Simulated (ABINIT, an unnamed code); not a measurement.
# SrCl2 (Fm-3m): response to strain, field and displacements

How stiff is SrCl2 (Fm-3m), and how do its ions respond?

Main program and level: ABINIT 10.8.3; DFT LDA, scalar-relativistic, plane waves, PseudoDojo norm-conserving pseudopotentials.

**1. The starting structure**

The structure is cubic, space group Fm-3m (No. 225). The conventional cell has a = 6.977 Å, b = 6.977 Å, c = 6.977 Å, α = 90.00°, β = 90.00°, γ = 90.00°. Sr has 8 Cl at 3.02 Å nearest. Nearest to Cl lie 4 Sr at 3.02 Å. Farther neighbours and most contacts between anions are not listed.

Coordinates:

```cif
data_structure
_symmetry_space_group_name_H-M 'P 1'
_symmetry_Int_Tables_number 1
_cell_length_a 4.9333
_cell_length_b 4.9333
_cell_length_c 4.9333
_cell_angle_alpha 60.000
_cell_angle_beta 60.000
_cell_angle_gamma 60.000
_cell_volume 84.90
loop_
_atom_site_label
_atom_site_type_symbol
_atom_site_fract_x
_atom_site_fract_y
_atom_site_fract_z
_atom_site_occupancy
Sr1 Sr 0.00000 0.00000 0.00000 1
Cl2 Cl 0.75000 0.75000 0.75000 1
Cl3 Cl 0.25000 0.25000 0.25000 1
```

**2. A first look**

A first run with smearing and empty bands tells whether the crystal has a gap, which decides between fixed occupations and smearing later on.

Input file probe.abi:

```
# ground state
tolvrs 1.0d-08
prtden 1
prtwf 1

# basis, mesh and filling
ecut 35.0
ecutsm 3.0
ngkpt 4 4 4
nshiftk 1
shiftk 0.0 0.0 0.0
istwfk *1
occopt 7
tsmear 0.005
nband 19
nstep 100
diemac 9.0
prtebands 0
prtgsr 0
useylm 1

# cell and atoms
acell 3*1.0 Angstrom
rprim 
    -3.48835 0.0 3.48835
    0.0 3.48835 3.48835
    -3.48835 3.48835 0.0
ntypat 2
znucl 38 17
natom 3
typat 1 2 2
xred 
    0.0 0.0 0.0
    0.75 0.75 0.75
    0.25 0.25 0.25
pp_dirpath "./pseudo"
pseudos "Sr.upf, Cl.upf"
```

On the command line:

```console
$ OMP_NUM_THREADS=1 mpirun -n 4 abinit probe.abi > probe.log
```

Numbers of over 12 decimals in the logs are rounded to 6 here.

probe.abo, the main output file:

```text
[banners, grids, parts of the stress and lines that vanish by symmetry left out]
- input  file    -> probe.abi
- output file    -> probe.abo
- root for input  files -> probei
[...]
Symmetries : space group Fm -3 m (#225); Bravais cF (face-center cubic)
[...]
mpw =        5769          nfft =      125000          nkpt =           8
[...]
== DATASET  1 ==================================================================
[...]
cutoff_energies: {ecut:  35.0, pawecutdg:  -1.0, }
[...]
ETOT  1  -67.316201139177    -6.732E+01 4.744E-02 9.556E+01
 ETOT  2  -67.345777788114    -2.958E-02 5.687E-03 1.865E+01
 ETOT  3  -67.348912936113    -3.135E-03 2.557E-03 1.709E-01
 ETOT  4  -67.348930643133    -1.771E-05 1.593E-03 6.483E-03
 ETOT  5  -67.348930793701    -1.506E-07 4.829E-04 2.833E-04
 ETOT  6  -67.348930801307    -7.606E-09 2.285E-04 7.205E-07
 ETOT  7  -67.348930801340    -3.257E-11 1.144E-04 1.144E-08
 ETOT  8  -67.348930801344    -4.519E-12 7.468E-05 1.823E-10
 At SCF step    8       vres2   =  1.82E-10 < tolvrs=  1.00E-08 =>converged.
[...]
sigma(1 1)=  9.73441565E-05  sigma(3 2)=  0.00000000E+00
  sigma(2 2)=  9.73441565E-05  sigma(3 1)=  0.00000000E+00
  sigma(3 3)=  9.73441565E-05  sigma(2 1)=  0.00000000E+00
[...]
convergence: {deltae: -4.519E-12, res2:  1.823E-10, residm:  7.468E-05, diffor: null, }
etotal    :  -6.73489308E+01
[...]
sigma(1 1)=  9.73441565E-05  sigma(3 2)=  0.00000000E+00
  sigma(2 2)=  9.73441565E-05  sigma(3 1)=  0.00000000E+00
  sigma(3 3)=  9.73441565E-05  sigma(2 1)=  0.00000000E+00
[...]
- sigma(1 1)=  2.86396396E+00  sigma(3 2)=  0.00000000E+00
- sigma(2 2)=  2.86396396E+00  sigma(3 1)=  0.00000000E+00
- sigma(3 3)=  2.86396396E+00  sigma(2 1)=  0.00000000E+00
[...]
fcart     -2.6593102013E-32  2.6593102013E-32 -2.6593102013E-32
           strten      9.7344156471E-05  9.7344156471E-05  9.7344156471E-05
================================================================================

[key lines of the parts left out:]
pressure_GPa:  -2.8640E+00
```

Elapsed: 12 s, on 4 MPI ranks of Intel Xeon Platinum 8259CL at 2.50GHz (Skylake/Cascade Lake), shared host; 46 s of CPU time.

Numbers from this step:

| Item | Value |
| --- | --- |
| volume per atom | 28.30 Å³ |
| pressure | -2.864 GPa |
| gap on the k-mesh | 4.881 eV |

A gap of 4.9 eV opens on this mesh, so the crystal is taken as an insulator.

**3. Relaxing the cell and atoms**

The harmonic expansion needs vanishing forces, and a free crystal bears no stress, so cell and atoms are brought to rest. Stress is more sensitive to the basis than forces are: the last 3 Ha under the cutoff are smoothed with ecutsm.

Input file relax.abi:

```
# relaxation
ionmov 2
optcell 2
dilatmx 1.08
ntime 40
tolmxf 1.0d-05
tolvrs 1.0d-14
prtwf 0
prtden 0
chksymtnons 0

# basis, mesh and filling
ecut 35.0
ecutsm 3.0
ngkpt 6 6 6
nshiftk 1
shiftk 0.0 0.0 0.0
istwfk *1
occopt 1
nband 12
nstep 100
diemac 9.0
prtebands 0
prtgsr 0
useylm 1

# cell and atoms
acell 3*1.0 Angstrom
rprim 
    -3.48835 0.0 3.48835
    0.0 3.48835 3.48835
    -3.48835 3.48835 0.0
ntypat 2
znucl 38 17
natom 3
typat 1 2 2
xred 
    0.0 0.0 0.0
    0.75 0.75 0.75
    0.25 0.25 0.25
pp_dirpath "./pseudo"
pseudos "Sr.upf, Cl.upf"
```

On the command line:

```console
$ OMP_NUM_THREADS=1 mpirun -n 4 abinit relax.abi > relax.log
```

relax.abo, the main output file:

```text
[banners, grids, parts of the stress and lines that vanish by symmetry left out]
- input  file    -> relax.abi
- output file    -> relax.abo
- root for input  files -> relaxi
[...]
Symmetries : space group Fm -3 m (#225); Bravais cF (face-center cubic)
[...]
mpw =        7169          nfft =      157464          nkpt =          16
[...]
== DATASET  1 ==================================================================
[...]
cutoff_energies: {ecut:  35.0, pawecutdg:  -1.0, }
[...]
ETOT  1  -67.310733228862    -6.731E+01 5.090E-02 1.129E+02
 ETOT  2  -67.346165213456    -3.543E-02 1.169E-05 1.962E+01
 ETOT  3  -67.348912307720    -2.747E-03 2.322E-05 2.857E-01
 ETOT  4  -67.348933922578    -2.161E-05 9.035E-07 4.525E-03
 ETOT  5  -67.348934108691    -1.861E-07 2.866E-09 7.190E-04
[...]
At SCF step   11       vres2   =  5.87E-16 < tolvrs=  1.00E-14 =>converged.
[...]
sigma(1 1)=  9.73554757E-05  sigma(3 2)=  0.00000000E+00
  sigma(2 2)=  9.73554757E-05  sigma(3 1)=  0.00000000E+00
  sigma(3 3)=  9.73554757E-05  sigma(2 1)=  0.00000000E+00
[...]
convergence: {deltae: -2.800E-12, res2:  5.866E-16, residm:  4.845E-19, diffor: null, }
etotal    :  -6.73489341E+01
[...]
ETOT  1  -67.349187822226    -6.735E+01 1.144E-06 3.976E+00
[...]
At SCF step   10       vres2   =  3.27E-15 < tolvrs=  1.00E-14 =>converged.
[...]
sigma(1 1)=  8.80622156E-05  sigma(3 2)=  0.00000000E+00
  sigma(2 2)=  8.80622156E-05  sigma(3 1)=  0.00000000E+00
  sigma(3 3)=  8.80622156E-05  sigma(2 1)=  0.00000000E+00
[...]
convergence: {deltae: -2.956E-12, res2:  3.271E-15, residm:  4.057E-19, diffor: null, }
etotal    :  -6.73493984E+01
[...]
ETOT  1  -67.337482115105    -6.734E+01 1.814E-02 2.876E+02
[...]
At SCF step   11       vres2   =  1.12E-15 < tolvrs=  1.00E-14 =>converged.
[...]
sigma(1 1)= -1.31491030E-05  sigma(3 2)=  0.00000000E+00
  sigma(2 2)= -1.31491030E-05  sigma(3 1)=  0.00000000E+00
  sigma(3 3)= -1.31491030E-05  sigma(2 1)=  0.00000000E+00
[...]
convergence: {deltae: -2.018E-12, res2:  1.122E-15, residm:  1.995E-19, diffor: null, }
etotal    :  -6.73511359E+01
[...]
ETOT  1  -67.350934302343    -6.735E+01 9.416E-09 4.654E+00
[...]
At SCF step   10       vres2   =  1.04E-15 < tolvrs=  1.00E-14 =>converged.
[...]
sigma(1 1)=  1.32715731E-06  sigma(3 2)=  0.00000000E+00
  sigma(2 2)=  1.32715731E-06  sigma(3 1)=  0.00000000E+00
  sigma(3 3)=  1.32715731E-06  sigma(2 1)=  0.00000000E+00
[...]
convergence: {deltae:  3.979E-13, res2:  1.043E-15, residm:  2.823E-19, diffor: null, }
etotal    :  -6.73511652E+01
[...]
ETOT  1  -67.351163530242    -6.735E+01 2.154E-09 3.933E-02
[...]
ETOT  8  -67.351165469937    -8.527E-14 3.762E-17 2.848E-13
 ETOT  9  -67.351165469937     5.684E-14 9.687E-20 4.133E-15
 At SCF step    9       vres2   =  4.13E-15 < tolvrs=  1.00E-14 =>converged.
[...]
sigma(1 1)=  1.63017150E-08  sigma(3 2)=  0.00000000E+00
  sigma(2 2)=  1.63017150E-08  sigma(3 1)=  0.00000000E+00
  sigma(3 3)=  1.63017150E-08  sigma(2 1)=  0.00000000E+00
[...]
convergence: {deltae:  5.684E-14, res2:  4.133E-15, residm:  9.687E-20, diffor: null, }
etotal    :  -6.73511655E+01
[...]
At Broyd/MD step   5, gradients are converged :
[...]
sigma(1 1)=  1.63017150E-08  sigma(3 2)=  0.00000000E+00
  sigma(2 2)=  1.63017150E-08  sigma(3 1)=  0.00000000E+00
  sigma(3 3)=  1.63017150E-08  sigma(2 1)=  0.00000000E+00
[...]
- sigma(1 1)=  4.79613013E-04  sigma(3 2)=  0.00000000E+00
- sigma(2 2)=  4.79613013E-04  sigma(3 1)=  0.00000000E+00
- sigma(3 3)=  4.79613013E-04  sigma(2 1)=  0.00000000E+00
[...]
fcart      3.4109991625E-32  3.4109991625E-32 -3.4109991625E-32
           strten      1.6301714982E-08  1.6301714981E-08  1.6301714981E-08
================================================================================

[key lines of the parts left out:]
pressure_GPa:  -4.7961E-04
Total energy (etotal) [Ha]= -6.73511654699374E+01
```

It took 1.7 min on 4 MPI ranks.

Relaxation path:

```tsv
step	energy less that of the first step (eV)	largest force (eV/Å)	volume (Å³)
1	0.0000	0.0000	84.90
2	-0.0126	0.0000	84.15
3	-0.0599	0.0000	77.90
4	-0.0607	0.0000	78.64
5	-0.0607	0.0000	78.57
```

```tsv
conventional cell, symmetrised	before	after	change
a (Å)	6.977	6.799	-2.5 %
b (Å)	6.977	6.799	-2.5 %
c (Å)	6.977	6.799	-2.5 %
volume (Å³/atom)	28.30	26.19	-7.4 %
```

The relaxed structure:

```
Sr Cl
1.0
    -3.39952    0.00000    3.39952
     0.00000    3.39952    3.39952
    -3.39952    3.39952    0.00000
Sr Cl
1 2
Direct
  0.00000 0.00000 0.00000
  0.75000 0.75000 0.75000
  0.25000 0.25000 0.25000
```

This step gave:

- volume per atom: 26.19 Å³
- pressure: -4.80e-4 GPa

The volume changes by -7.4 % in this run and stands -7.4 % from the first cell.

**4. Self-consistent run for the response**

The response is built on these wavefunctions, so the potential is converged far more tightly than an energy would need. The mesh is shifted off Γ, since shifted meshes converge sums over the zone faster. ecutsm smooths the kinetic energy at the cutoff, which the strain response needs since the basis changes with the cell.

Input file gs.abi:

```
# ground state
tolvrs 1.0d-16
prtden 1
prtwf 1

# basis, mesh and filling
ecut 35.0
ecutsm 3.0
ngkpt 4 4 4
nshiftk 4
shiftk 
    0.5 0.5 0.5
    0.5 0.0 0.0
    0.0 0.5 0.0
    0.0 0.0 0.5
istwfk *1
occopt 1
nband 12
nstep 100
diemac 9.0
prtebands 0
prtgsr 0
useylm 1

# cell and atoms
acell 3*1.0 Angstrom
rprim 
    -3.399518845 0.0 3.399518845
    0.0 3.399518845 3.399518845
    -3.399518845 3.399518845 0.0
ntypat 2
znucl 38 17
natom 3
typat 1 2 2
xred 
    0.0 0.0 0.0
    0.75 0.75 0.75
    0.25 0.25 0.25
pp_dirpath "./pseudo"
pseudos "Sr.upf, Cl.upf"
```

On the command line:

```console
$ OMP_NUM_THREADS=1 mpirun -n 4 abinit gs.abi > gs.log
```

gs.abo, the main output file:

```text
[banners, grids, parts of the stress and lines that vanish by symmetry left out]
- input  file    -> gs.abi
- output file    -> gs.abo
- root for input  files -> gsi
[...]
Symmetries : space group Fm -3 m (#225); Bravais cF (face-center cubic)
[...]
mpw =        5255          nfft =      125000          nkpt =          10
[...]
== DATASET  1 ==================================================================
[...]
cutoff_energies: {ecut:  35.0, pawecutdg:  -1.0, }
[...]
ETOT  1  -67.304053722335    -6.730E+01 4.061E-02 7.078E+01
 ETOT  2  -67.349610492766    -4.556E-02 1.301E-05 9.486E+00
 ETOT  3  -67.351141036204    -1.531E-03 2.113E-05 2.661E-01
 ETOT  4  -67.351166450340    -2.541E-05 1.070E-06 8.374E-03
 ETOT  5  -67.351166833612    -3.833E-07 2.194E-08 1.205E-03
[...]
ETOT 11  -67.351166862668     2.785E-12 1.007E-19 1.781E-15
 ETOT 12  -67.351166862668    -2.842E-14 1.926E-21 5.163E-17
 At SCF step   12       vres2   =  5.16E-17 < tolvrs=  1.00E-16 =>converged.
[...]
sigma(1 1)=  3.12712088E-08  sigma(3 2)=  0.00000000E+00
  sigma(2 2)=  3.12712088E-08  sigma(3 1)=  0.00000000E+00
  sigma(3 3)=  3.12712088E-08  sigma(2 1)=  0.00000000E+00
[...]
convergence: {deltae: -2.842E-14, res2:  5.163E-17, residm:  1.926E-21, diffor: null, }
etotal    :  -6.73511669E+01
[...]
sigma(1 1)=  3.12712088E-08  sigma(3 2)=  0.00000000E+00
  sigma(2 2)=  3.12712088E-08  sigma(3 1)=  0.00000000E+00
  sigma(3 3)=  3.12712088E-08  sigma(2 1)=  0.00000000E+00
[...]
- sigma(1 1)=  9.20030727E-04  sigma(3 2)=  0.00000000E+00
- sigma(2 2)=  9.20030727E-04  sigma(3 1)=  0.00000000E+00
- sigma(3 3)=  9.20030727E-04  sigma(2 1)=  0.00000000E+00
[...]
fcart      1.3643996641E-32 -1.3643996641E-32 -6.8219983207E-32
           strten      3.1271208792E-08  3.1271208792E-08  3.1271208793E-08
================================================================================

[key lines of the parts left out:]
pressure_GPa:  -9.2003E-04
```

The job ended after 14 s (4 MPI ranks).

This step gave:

| Property | Result |
| --- | --- |
| pressure | -9.20e-4 GPa |

The cell stands at -9.2e-4 GPa, close enough for phonons.

**5. The gap at rest**

Empty bands on the ground state's density check that the gap assumed so far is there in this cell.

Input file gap.abi:

```
# empty bands on the ground state's density
iscf -2
getden_filepath "gso_DEN"
tolwfr 1.0d-12
nbdbuf 2
prtwf 0

# basis, mesh and filling
ecut 35.0
ecutsm 3.0
ngkpt 6 6 6
nshiftk 1
shiftk 0.0 0.0 0.0
istwfk *1
occopt 1
nband 16
nstep 100
diemac 9.0
prtebands 0
prtgsr 0
useylm 1

# cell and atoms
acell 3*1.0 Angstrom
rprim 
    -3.399518845 0.0 3.399518845
    0.0 3.399518845 3.399518845
    -3.399518845 3.399518845 0.0
ntypat 2
znucl 38 17
natom 3
typat 1 2 2
xred 
    0.0 0.0 0.0
    0.75 0.75 0.75
    0.25 0.25 0.25
pp_dirpath "./pseudo"
pseudos "Sr.upf, Cl.upf"
```

On the command line:

```console
$ OMP_NUM_THREADS=1 mpirun -n 4 abinit gap.abi > gap.log
```

gap.abo, the main output file:

```text
[banners, grids, parts of the stress and lines that vanish by symmetry left out]
- input  file    -> gap.abi
- output file    -> gap.abo
- root for input  files -> gapi
[...]
Symmetries : space group Fm -3 m (#225); Bravais cF (face-center cubic)
[...]
mpw =        5261          nfft =      125000          nkpt =          16
[...]
== DATASET  1 ==================================================================
[...]
cutoff_energies: {ecut:  35.0, pawecutdg:  -1.0, }
[...]
-outvars: echo values of variables after computation
            acell      1.8897261259E+00  1.8897261259E+00  1.8897261259E+00 Bohr
================================================================================
```

It took 15 s on 4 MPI ranks; 60 s of CPU time.

Numbers from this step:

* gap on the k-mesh: 5.103 eV

In this cell the gap on the mesh is 5.1 eV, direct, so fixed occupations hold.

(Part 1 of 3 ends here.)

[Host names and launcher messages were left out of these logs when they were recorded.]

[Logs are printed without paths, hosts, clocks, repeated set-up lines and the standing remarks that a program may print on its own settings, such as how far it seeks lower states.]

[Hosts, paths, dates, database ids (printed as entryN), source tags and the programs' standing remarks are cut or masked in the printed files.]
